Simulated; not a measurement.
# Phonons of Ti3AlC (Pm-3m) against volume

Wanted: mode Grüneisen parameters of Ti3AlC (Pm-3m).

Method: DFT PBEsol, scalar-relativistic, plane waves, PAW; PAW set soft_1.

## (1) Set-up

It takes space group Pm-3m (No. 221, cubic). Conventional cell: a = 4.140 Å, b = 4.140 Å, c = 4.140 Å, α = 90.00°, β = 90.00°, γ = 90.00°. Nearest to Ti lie 2 C at 2.07 Å and 8 Ti at 2.93 Å and 4 Al at 2.93 Å. Nearest to Al lie 12 Ti at 2.93 Å. Nearest to C lie 6 Ti at 2.07 Å. Farther neighbours are not listed.

## (2) Phonons on a q mesh

The cell comes from relaxations at this level that are not shown. Stability and thermal properties need the whole zone. Linear response on a 4×4×4 q mesh gives force constants as far as a supercell of that size would.

input.yaml reads:

```yaml
crystal:
  lattice:
    - [4.1399182765, 0.0, 0.0]
    - [0.0, 4.1399182765, 0.0]
    - [0.0, 0.0, 4.1399182765]
  atoms:
    - { symbol: Ti, position: [0.5, 0.5, 0.0] }
    - { symbol: Ti, position: [0.5, 0.0, 0.5] }
    - { symbol: Ti, position: [0.0, 0.5, 0.5] }
    - { symbol: Al, position: [0.0, 0.0, 0.0] }
    - { symbol: C, position: [0.5, 0.5, 0.5] }
kpoints:
  mp_grid: { grid: [8, 8, 8] }
hamiltonian:
  xc: pbesol
  pseudopotentials: { kind: paw, paw: { folder: soft_1 }, xc_functional: pbe }
scf:
  occupations: { method: methfessel_paxton, width: 0.2 }
output:
  eigenvalues: true
phonons:
  method: dfpt
  qmesh: [4, 4, 4]
  temperatures: { t_max: 1000, t_step: 50 }
  qpath:
    path:
      - [[0.0, 0.0, 0.0], [0.0, 0.5, 0.0], [0.5, 0.5, 0.0], [0.0, 0.0, 0.0], [0.5, 0.5, 0.5], [0.0, 0.5, 0.0]]
      - [[0.5, 0.5, 0.5], [0.5, 0.5, 0.0]]
    npoints: 10
```

Command:

```bash
$ dft run input.yaml --threads 4 --pin off --max-ram 10240MiB --backend cpu --events-out ev --progress --plain --runs-dir out
```

Numbers of over 12 decimals in the logs are rounded to 6 here.

What it wrote:

```text
Engine: dft, aarch64-unknown-linux-gnu
Pseudopotentials: kind: paw
Pseudopotential: Ti, paw, valence charge 12, recommended cutoff 420 eV (normal), soft_1/Ti.paw
Pseudopotential: Al, paw, valence charge 3, recommended cutoff 420 eV (normal), soft_1/Al.paw
Pseudopotential: C, paw, valence charge 4, recommended cutoff 420 eV (normal), soft_1/C.paw
Functional definition: PBEsol
  exchange = pbesol_x
  correlation = pbesol_c
Crystal: 5 atoms, lattice volume = 70.954 Å³
Basis set: ecut = 420 eV, 1357 PW (Γ), exchange–correlation on 60×60×60 points (8 copies of the dense FFT grid, shifted against one another)
Bands: 27, of which v1, the nominal top of the filled ones, is band 22 counted from 1 (21 counted from 0)
Symmetry: 48 space group operations
k-points: 35 of 512
Non-local potential: Ti, projectors of the file, l = 0: 3, l = 1: 2, l = 2: 3, l = 3: 1
Non-local potential: Al, projectors of the file, l = 0: 2, l = 1: 2, l = 2: 1
Non-local potential: C, projectors of the file, l = 0: 2, l = 1: 2, l = 2: 1
PAW form: soft (Blöchl's): semilocal exchange-correlation on the pseudo side does not see the compensation charge
PAW frozen core: Ti, regenerated for the run's functional, and the local potential with it (the file was generated under x = pbe(κ = 0.804, μ = 0.219515), c = pbe(β = 0.066725))
PAW frozen core: Al, regenerated for the run's functional, and the local potential with it (the file was generated under x = pbe(κ = 0.804, μ = 0.219515), c = pbe(β = 0.066725))
PAW frozen core: C, regenerated for the run's functional, and the local potential with it (the file was generated under x = pbe(κ = 0.804, μ = 0.219515), c = pbe(β = 0.066725))
PAW one-centre angular grid: Ti, 590 points (default); XC on 64 Gauss nodes
PAW one-centre angular grid: Al, 110 points (default); XC on 64 Gauss nodes
PAW one-centre angular grid: C, 110 points (default); XC on 64 Gauss nodes
Initial density: superposition of atomic densities (chi_scale 0.1, normalization cell, long waves kept (reshape's long-wave potential 0.00 eV rms))
Initial wavefunctions: pseudopotential atomic-orbital guess
Functional: x = pbesol(κ = 0.804, μ = 0.123457), c = pbesol(β = 0.046)
SCF iter   1: F=—  HF=-8198.329376 eV  |F-HF|=—  |Δ(HF+E_count)|=         —  Δρ=8.62e-2  dr2=8.58e0  ethr=3.10e-3  ⟨swp⟩=4.6  Hψ=3317  notcnv=0
preconditioner: auto → Kerker (q_TF=auto, 2.510 Å⁻¹)  [metal: Δε(μ)=0.036 eV  Ē_g=5.642 eV  σ=0.200 eV  W_gap=0.15  n_scr=18 (ndim 8)  ℏωp=19.2 eV  f_vac=0.000  D(μ)=3.15/eV (n_scr^D=26)]
SCF iter   2: F=—  HF=-8196.504878 eV  |F-HF|=—  |Δ(HF+E_count)|=    1.82e0  S|Δr|=    0.00e0  Δρ=2.79e-2  dr2=1.21e0  ethr=3.10e-3  ⟨swp⟩=3.2  Hψ=2149  notcnv=0  defer=3
SCF iter   3: F=—  HF=-8196.201812 eV  |F-HF|=—  |Δ(HF+E_count)|=   3.03e-1  S|Δr|=    0.00e0  Δρ=1.17e-2  dr2=1.59e-1  ethr=2.81e-3  ⟨swp⟩=2.0  Hψ=1584  notcnv=0  defer=3
SCF iter   4: F=—  HF=-8196.146925 eV  |F-HF|=—  |Δ(HF+E_count)|=   5.49e-2  S|Δr|=    0.00e0  Δρ=2.00e-3  dr2=6.54e-3  ethr=3.69e-4  ⟨swp⟩=2.0  Hψ=1446  notcnv=0  defer=3
SCF iter   5: F=—  HF=-8196.144702 eV  |F-HF|=—  |Δ(HF+E_count)|=   2.22e-3  S|Δr|=    0.00e0  Δρ=4.82e-4  dr2=1.03e-4  ethr=1.52e-5  ⟨swp⟩=2.0  Hψ=1309  notcnv=0  defer=3
SCF iter   6: F=—  HF=-8196.144684 eV  |F-HF|=—  |Δ(HF+E_count)|=   1.80e-5  S|Δr|=    0.00e0  Δρ=8.49e-5  dr2=5.33e-6  ethr=2.40e-7  ⟨swp⟩=2.1  Hψ=1317  notcnv=0  defer=3
SCF iter   7: F=—  HF=-8196.144690 eV  |F-HF|=—  |Δ(HF+E_count)|=   5.80e-6  S|Δr|=    0.00e0  Δρ=1.58e-5  dr2=1.33e-7  ethr=1.24e-8  ⟨swp⟩=2.0  Hψ=1106  notcnv=0  defer=3
SCF iter   8: F=—  HF=-8196.144690 eV  |F-HF|=—  |Δ(HF+E_count)|=   3.62e-7  S|Δr|=    0.00e0  Δρ=3.42e-6  dr2=5.43e-9  ethr=3.10e-10  ⟨swp⟩=2.0  Hψ=1199  notcnv=0  defer=3
SCF iter   9: F=—  HF=-8196.144690 eV  |F-HF|=—  |Δ(HF+E_count)|=  9.70e-10  S|Δr|=    0.00e0  Δρ=8.64e-7  dr2=5.98e-10  ethr=1.26e-11  ⟨swp⟩=2.3  Hψ=1766  notcnv=0  defer=3
SCF iter  10: F=—  HF=-8196.144690 eV  |F-HF|=—  |Δ(HF+E_count)|=  1.22e-10  S|Δr|=    0.00e0  Δρ=1.14e-7  dr2=1.34e-11  ethr=1.39e-12  ⟨swp⟩=2.0  Hψ=1235  notcnv=0  defer=3
SCF iter  11: F=-8196.144690 eV  HF=-8196.144690 eV  |F-HF|=3.64e-12  |Δ(HF+E_count)|=  5.46e-12  S|Δr|=    0.00e0  Δρ=2.76e-8  dr2=5.94e-13  ethr=1.00e-12  ⟨swp⟩=5.5  Hψ=3221  notcnv=0
SCF 1 converged in 11 iterations: F = -8196.144690 eV  dr2 = 5.94e-13
  greatest PAW one-centre occupation: 0.998 electrons in one spin orbital (limit 2), on the Ti atom at site 2 (counted from 0), in its partial waves of l = 0
phonons: the bands overlap, so this run is a metal and interpolates without the dipole-dipole term. If the crystal is really an insulator or semiconductor, its LO-TO splitting is missing
NSCF: frozen V_eff on 35 k-points
NSCF: frozen V_eff on 125 k-points
DFPT response loops at q = (0, 0, 0) (fractional): preconditioner auto → Kerker (q_TF=auto, 2.510 Å⁻¹) (partly filled bands, converged f_vac=0.000); β = 1.00, the filter's whole step (`scf.mixing.beta` (0.50) is not read by the response loops under this deck's `scf.mixing.preconditioner`; to damp them name `kerker` or `kerker_dos`, under which they read `scf.mixing.beta`, and type it under 1.00, their step now; both keys bind the ground state too); Broyden in place of MSR1
NSCF: frozen V_eff on 400 k-points
DFPT response loops at q = (0, 0, 0.25) (fractional): mixed as the last ones told, above
NSCF: frozen V_eff on 250 k-points
DFPT response loops at q = (0, 0, -0.5) (fractional): mixed as the last ones told, above
NSCF: frozen V_eff on 640 k-points
DFPT response loops at q = (0, 0.25, 0.25) (fractional): mixed as the last ones told, above
NSCF: frozen V_eff on 400 k-points
DFPT response loops at q = (0, 0.25, -0.5) (fractional): mixed as the last ones told, above
NSCF: frozen V_eff on 250 k-points
DFPT response loops at q = (0, -0.5, -0.5) (fractional): mixed as the last ones told, above
NSCF: frozen V_eff on 1024 k-points
DFPT response loops at q = (0.25, 0.25, 0.25) (fractional): mixed as the last ones told, above
NSCF: frozen V_eff on 640 k-points
DFPT response loops at q = (0.25, 0.25, -0.5) (fractional): mixed as the last ones told, above
NSCF: frozen V_eff on 400 k-points
DFPT response loops at q = (0.25, -0.5, -0.5) (fractional): mixed as the last ones told, above
NSCF: frozen V_eff on 250 k-points
DFPT response loops at q = (-0.5, -0.5, -0.5) (fractional): mixed as the last ones told, above
SCF converged after 11 iterations
Stability not checked: this state was not tested for a lower state beside it, because cold or Methfessel-Paxton smearing, or corrected tetrahedra, fill the levels in a way that the test cannot read (fill_not_monotonic; see scf.lower_state_search)
Free energy (F): -8196.144690 eV
Harris-Foulkes:  -8196.144690 eV  (|F-HF|=3.64e-12)
Internal energy: -8196.146268 eV  (E = F + TS)
E sigma→0 (E₀):  -8196.145085 eV
Entropy (-TS):   0.001578 eV (0.316 meV/atom)
Fermi energy:    12.518826 eV
--- Per-component energies (eV) ---
  E_band       = -464.098535
  E_kinetic    = 952.943815
  E_local      = -3223.936833  (includes V_loc(G=0)·N_el)
  E_nonlocal   = 219.896715
  E_hartree    = 1320.984162
  E_xc         = -431.922118
  E_vxc        = -524.884836  (∫ρ·V_xc dr)
  E_paw        = -3603.903123  (= ΣΔE_a)
  E_vpaw       = -530.085459  (= ΣTr[D̂ρ^β])
  E_aug_tail   = -0.000247  (compensation charges beyond the density's cutoff)
  E_ewald      = -3430.667032
  E_core_change = 0.458393  (= ΣΔE_core)
  E_smearing   = 0.001578  (= −TS)
  E_closure    = 0.000000  (closes the sum)
  Σ components = -8196.144690   (vs F -8196.144690, Δ=0.00e0)
--- Band table (eV; the first three rows and the last of 35) ---
  k-point 0: bands = [... 18 lower, 10.6758, 10.9498, 10.9498, 10.9498, 13.9455, 13.9455, 13.9455, 14.7155, ... 1 higher]
  k-point 1: bands = [... 18 lower, 10.8815, 11.0060, 11.0382, 11.0382, 13.8541, 13.8627, 13.8687, 13.8687, ... 1 higher]
  k-point 2: bands = [... 18 lower, 11.0586, 11.0586, 11.1573, 11.1861, 13.2893, 13.6188, 13.8783, 13.8783, ... 1 higher]
  k-point 34: bands = [... 18 lower, 11.0166, 11.0166, 12.5929, 12.5929, 12.5929, 12.9876, 12.9876, 12.9876, ... 1 higher]
--- Phonons (Γ-DFPT): 4 representative perturbations + reference (Σ response iterations 12) ---
  ASR residual: 2.061e-5 → 0.000e0 eV/Å²; symmetrization residual: 2.073e-6 eV/Å²
  ASR residual per site (eV/Å²): 8.77e-6 8.77e-6 8.77e-6 1.00e-5 2.06e-5
  Γ frequencies (cm⁻¹): 0.00 0.00 0.00 226.69 226.69 226.69 261.45 261.45 261.45 267.99 267.99 267.99 709.30 709.30 709.30
--- Phonons (arbitrary-q DFPT): 10 irreducible q on the 4×4×4 mesh ---
  q = [0.0000, 0.0000, 0.0000] (star 1, of the zone-centre solve; hermiticity 1.71e-7, symmetrization 9.08e-13): -0.00 -0.00 0.00 226.69 226.69 226.69 261.45 261.45 261.45 267.99 267.99 267.99 709.30 709.30 709.30
  q = [0.0000, 0.0000, 0.2500] (star 6, 9 solved perturbations in 1560 linear systems a pass and spin channel, the states on 200 of 512 k-point pairs; hermiticity 1.62e-7, symmetrization 3.51e-13): 92.21 92.21 136.67 226.88 226.88 240.86 246.35 246.35 257.87 264.53 264.53 300.76 687.15 703.45 703.45
  q = [0.0000, 0.0000, -0.5000] (star 3, 9 solved perturbations in 975 linear systems a pass and spin channel, the states on 125 of 512 k-point pairs; hermiticity 1.58e-7, symmetrization 5.15e-13): 165.41 165.41 165.63 190.28 190.28 215.03 235.68 235.68 266.07 267.17 267.17 364.18 656.55 698.17 698.17
  q = [0.0000, 0.2500, 0.2500] (star 12, 9 solved perturbations in 2460 linear systems a pass and spin channel, the states on 320 of 512 k-point pairs; hermiticity 1.50e-7, symmetrization 4.51e-14): 103.31 121.65 171.24 203.10 223.55 226.69 235.69 259.06 267.96 274.67 287.11 308.72 678.73 680.90 698.52
  q = [0.0000, 0.2500, -0.5000] (star 12, 15 solved perturbations on 200 of 512 k-point pairs; hermiticity 1.36e-7, symmetrization 7.52e-15): 103.76 168.27 168.70 171.59 193.39 223.51 231.47 260.85 274.94 282.44 291.85 369.69 649.27 673.97 692.76
  q = [0.0000, -0.5000, -0.5000] (star 3, 9 solved perturbations in 975 linear systems a pass and spin channel, the states on 125 of 512 k-point pairs; hermiticity 1.57e-7, symmetrization 1.35e-13): -21.13 134.09 134.09 192.39 195.86 195.86 255.27 257.10 281.43 281.43 344.08 385.85 642.61 642.61 688.56
  q = [0.2500, 0.2500, 0.2500] (star 8, 4 solved perturbations in 1376 linear systems a pass and spin channel, the states on 512 of 512 k-point pairs; hermiticity 7.27e-8, symmetrization 3.14e-13): 120.00 120.00 192.24 192.72 201.44 201.44 262.03 283.97 283.97 286.04 286.04 319.06 672.82 676.09 676.09
  q = [0.2500, 0.2500, -0.5000] (star 12, 9 solved perturbations in 2460 linear systems a pass and spin channel, the states on 320 of 512 k-point pairs; hermiticity 1.02e-7, symmetrization 1.06e-13): 104.75 149.76 160.04 177.98 188.23 202.55 273.78 279.56 286.44 299.08 299.83 374.77 645.74 670.89 672.14
  q = [0.2500, -0.5000, -0.5000] (star 6, 9 solved perturbations in 1560 linear systems a pass and spin channel, the states on 200 of 512 k-point pairs; hermiticity 1.27e-7, symmetrization 2.05e-13): 83.88 137.05 137.05 177.22 177.22 203.17 282.70 298.64 298.64 299.71 348.95 393.78 643.98 643.98 670.42
  q = [-0.5000, -0.5000, -0.5000] (star 1, 4 solved perturbations in 350 linear systems a pass and spin channel, the states on 125 of 512 k-point pairs; hermiticity 5.95e-8, symmetrization 4.75e-13): 121.76 121.76 121.76 181.19 181.19 181.19 318.29 318.29 318.29 353.98 353.98 419.36 647.71 647.71 647.71
  sum rule: each row above includes the acoustic sum rule's correction from the zone centre's row sums; it moved no ω² by more than (0.68 cm⁻¹)²
  mesh force constants: q→R imaginary residual 5.08e-19; ASR residual 2.061e-5 → 0.000e0 eV/Å²; symmetrization residual 2.132e-14 eV/Å²
  interpolated dispersion: 62 rows × 15 modes
  density of states and harmonic sums: on the 16×16×16 q-mesh, interpolated from the force constants of a 4×4×4 supercell (no non-analytic term)
  largest difference from the sums on the solved wave vectors: F 2.29e-2 eV, S 3.08e-5 and C_V 7.96e-6 eV/K
  zero-point energy: 0.294738 eV/cell   skipped modes (ω ≤ 0): 4, of them read as no rigid motion or as one in doubt: 1 (7.324e-4 modes/cell left out, lowest -21.13 cm⁻¹)   left out of the sums: 9.77e-5 of the cell's modes: C_V's classical limit lies that fraction below 3 k_B per atom; for a crystal, a wire or a layer, F and S can be off by more, and a phonons.interpolated_qmesh denser along its periods is the remedy for the sampling
```

The job ended after 12 min (4 threads of Arm Neoverse V2, shared host; peak memory 2.7 GiB).

Reading the cycles: dr2 is the Hartree energy of the density residual (eV), the measure of convergence; HF is the Harris–Foulkes estimate of the energy, which meets the free energy F at convergence.

Numbers from this step:

```yaml
volume_per_atom: 14.19 Å³
gap_on_the_k_mesh: 0 eV
sum_rule_residual_before_enforcement: 2.06e-5 eV/Å²
lowest_frequency_on_the_path: -21.13 cm⁻¹
point_group: m-3m
highest_frequency_on_the_path_or_at_a_solved_wavevector: 709.3 cm⁻¹
highest_optical_mode_at_the_zone_centre_no_lo_to_term: 709.3 cm⁻¹
lowest_optical_zone_centre_mode: 226.7 cm⁻¹
lowest_mode_on_the_q_mesh_acoustic_modes_at_gamma_apart: -21.13 cm⁻¹
```

Frequencies (cm⁻¹) solved at each irreducible wavevector; negative means imaginary. Frequencies by wavevector, by row:

```
q in reciprocal lattice units  star  mode 1  mode 2  mode 3  mode 4  mode 13  mode 14  mode 15
                        0 0 0     1       0       0       0   226.7    709.3    709.3    709.3
                     0 0 0.25     6    92.2    92.2   136.7   226.9    687.1    703.5    703.5
                     0 0 -0.5     3   165.4   165.4   165.6   190.3    656.5    698.2    698.2
                  0 0.25 0.25    12   103.3   121.7   171.2   203.1    678.7    680.9    698.5
                  0 0.25 -0.5    12   103.8   168.3   168.7   171.6    649.3      674    692.8
                  0 -0.5 -0.5     3   -21.1   134.1   134.1   192.4    642.6    642.6    688.6
               0.25 0.25 0.25     8     120     120   192.2   192.7    672.8    676.1    676.1
               0.25 0.25 -0.5    12   104.8   149.8     160     178    645.7    670.9    672.1
               0.25 -0.5 -0.5     6    83.9   137.1   137.1   177.2      644      644    670.4
               -0.5 -0.5 -0.5     1   121.8   121.8   121.8   181.2    647.7    647.7    647.7
```

Symmetry leaves 10 wavevectors to solve. The lowest mode among them, the acoustic zeros apart, lies at q = (0, -0.5, -0.5) and is imaginary, 21.1i cm⁻¹, so the energy falls along it.

## (3) Relaxing at another volume, volume ratio 0.97

The volume is scaled by 0.97 and held; symmetry leaves nothing to relax, so this is a single point. The modes can then be followed against volume.

input.yaml, the sections that differ from step 2:

```yaml
crystal:
  lattice:
    - [4.0980980609, 0.0, 0.0]
    - [0.0, 4.0980980609, 0.0]
    - [0.0, 0.0, 4.0980980609]
  atoms:
    - { symbol: Ti, position: [0.5, 0.5, 0.0] }
    - { symbol: Ti, position: [0.5, 0.0, 0.5] }
    - { symbol: Ti, position: [0.0, 0.5, 0.5] }
    - { symbol: Al, position: [0.0, 0.0, 0.0] }
    - { symbol: C, position: [0.5, 0.5, 0.5] }
output:
  forces: true
  stress: true
  eigenvalues: true
# kpoints, hamiltonian, scf: as in step 2
# phonons: removed
```

What it wrote:

```text
[...]
Crystal: 5 atoms, lattice volume = 68.825 Å³
Basis set: ecut = 420 eV, 1357 PW (Γ), exchange–correlation on 60×60×60 points (8 copies of the dense FFT grid, shifted against one another)
Bands: 27, of which v1, the nominal top of the filled ones, is band 22 counted from 1 (21 counted from 0)
Symmetry: 48 space group operations
[...]
k-points: 35 of 512
[...]
k-point 0: bands = [... 18 lower, 11.1098, 11.3249, 11.3249, 11.3249, 14.4489, 14.4489, 14.4489, 15.2490, ... 1 higher]
  k-point 1: bands = [... 18 lower, 11.2912, 11.3831, 11.4420, 11.4420, 14.3524, 14.3660, 14.3697, 14.3697, ... 1 higher]
  k-point 2: bands = [... 18 lower, 11.4671, 11.4671, 11.5400, 11.5829, 13.7790, 14.1045, 14.3805, 14.3805, ... 1 higher]
  k-point 34: bands = [... 18 lower, 11.4684, 11.4684, 13.0426, 13.0426, 13.0426, 13.4524, 13.4524, 13.4524, ... 1 higher]
[key lines of the parts left out:]
SCF converged after 8 iterations
Free energy (F): -8196.110311 eV
Fermi energy:    12.962647 eV
P = ⅓ Tr σ = 5.2989 GPa (52.989 kbar)
```

Run time: 1.1 s. Hardware: 4 threads; peak memory 0.39 GiB.

Numbers from this step:

- pressure: 5.299 GPa
- volume per atom: 13.77 Å³

The run ends at a pressure of 5.30 GPa.

(Continued in part 2 of 2.)

[Logs are printed without paths, hosts, clocks, repeated set-up lines and the standing remarks that a program may print on its own settings, such as how far it seeks lower states.]

[Hosts, paths, dates, database ids (printed as entryN), source tags and the programs' standing remarks are cut or masked in the printed files.]
